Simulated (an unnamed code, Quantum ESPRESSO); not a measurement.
# SrTl: heat capacity C_V against temperature, fitted and tested on a withheld row

The database entry behind the starting cell is an old determination (1933), so it need not match the best structure at ambient conditions.

System: SrTl, 1 Sr and 1 Tl in the cell, space group Pm-3m. Cell as run: a = 3.951, b = 3.951, c = 3.951 Å, angles 90.0, 90.0, 90.0°, 2 atoms.

Method: DFT LDA, scalar-relativistic, plane waves, PseudoDojo norm-conserving pseudopotentials (Quantum ESPRESSO 7.5). Settings shared by all rows: cutoff 68 Ry, 8×8×8 k-mesh, Gaussian occupations, smearing width 0.02 Ry, 2×2×2 q-mesh, acoustic sum rule “crystal”, DOS mesh 11×11×11. These are harmonic frequencies at zero temperature: anharmonic shifts and linewidths and thermal expansion are left out. Spin-orbit coupling is left out, which can matter for the heavy elements here. The runs are without spin polarisation, although the cell has an odd electron count or an open d or f shell, so a magnetic state was not tested. The q mesh stands for a supercell only 7.9 Å across, so branches between the solved wavevectors are rough. The cutoff lies under the value recommended for these files.

Harmonic thermodynamic functions per atom, summed over the density of states scaled to three modes an atom; melting is ignored.

Results; the value marked ? is withheld:

```csv
temperature (K),heat capacity C_V (J/mol-atom/K)
0,0.00
50,17.57
100,22.55
200,?
300,24.65
400,24.78
500,24.84
600,24.87
700,24.89
800,24.90
900,24.91
1000,24.92
```

**Question.** Fit the rows given and predict the heat capacity C_V at temperature = 200 K.

**Law.** At high temperature the harmonic heat capacity approaches 3R as C_V = 3R (1 − Θ²/20T² + b/T⁴), a parabola in 1/T², with Θ the second-moment Debye temperature. Only rows above 0.85 × 3R are used. In symbols, C_V = c0 + c1 w + c2 w², w = 10⁴/T², with heat capacity C_V in J/mol-atom/K.

**Fit.** Least squares on 9 rows gives c0 = 24.9444, c1 = -2.6698 and c2 = 0.27539.

| temperature (K) | w | computed | fit | computed − fit |
| --- | --- | --- | --- | --- |
| 100 | 1 | 22.55 | 22.550 | 0.000 |
| 300 | 0.11111 | 24.65 | 24.651 | -0.001 |
| 400 | 0.0625 | 24.78 | 24.779 | 0.001 |
| 500 | 0.04 | 24.84 | 24.838 | 0.002 |
| 600 | 0.027778 | 24.87 | 24.870 | 0.000 |
| 700 | 0.020408 | 24.89 | 24.890 | 0.000 |
| 800 | 0.015625 | 24.90 | 24.903 | -0.003 |
| 900 | 0.012346 | 24.91 | 24.911 | -0.001 |
| 1000 | 0.01 | 24.92 | 24.918 | 0.002 |

The intercept, 24.94, stands against 3R = 24.94 J/(mol K). From the linear term, Θ = √(−20 × 10⁴ c1 / c0) = 146 K.

**Prediction.** At temperature = 200 K, w = 0.25, so the law predicts 24.294 J/mol-atom/K. The computed value is 24.30 J/mol-atom/K, within one unit of its last digit of the prediction. The row lies between fitted rows, so this is an interpolation. The miss is of the size of the rounding of the printed values.

Measured cost of this study's runs, whether or not they are used above (LDA, SrTl, 2 atoms, k-mesh 8×8×8, cutoff 68 Ry, q-mesh 2×2×2), on shared hosts:

| program | run | hardware | wall time |
| --- | --- | --- | --- |
| Quantum ESPRESSO's ph.x | phonons by linear response | 4 MPI ranks of Arm Neoverse V2 | 11 min |
| Quantum ESPRESSO's matdyn.x | phonon density of states, Eliashberg function | 1 thread of Arm Neoverse V2 | 7.1 s |

Each time is that of one step. Some steps read the files of earlier runs, which need not all be listed here.

[Host names and launcher messages were left out of these logs when they were recorded.]

[Logs are printed without paths, hosts, clocks, repeated set-up lines and the standing remarks that a program may print on its own settings, such as how far it seeks lower states.]

[Hosts, paths, dates, database ids (printed as entryN), source tags and the programs' standing remarks are cut or masked in the printed files.]
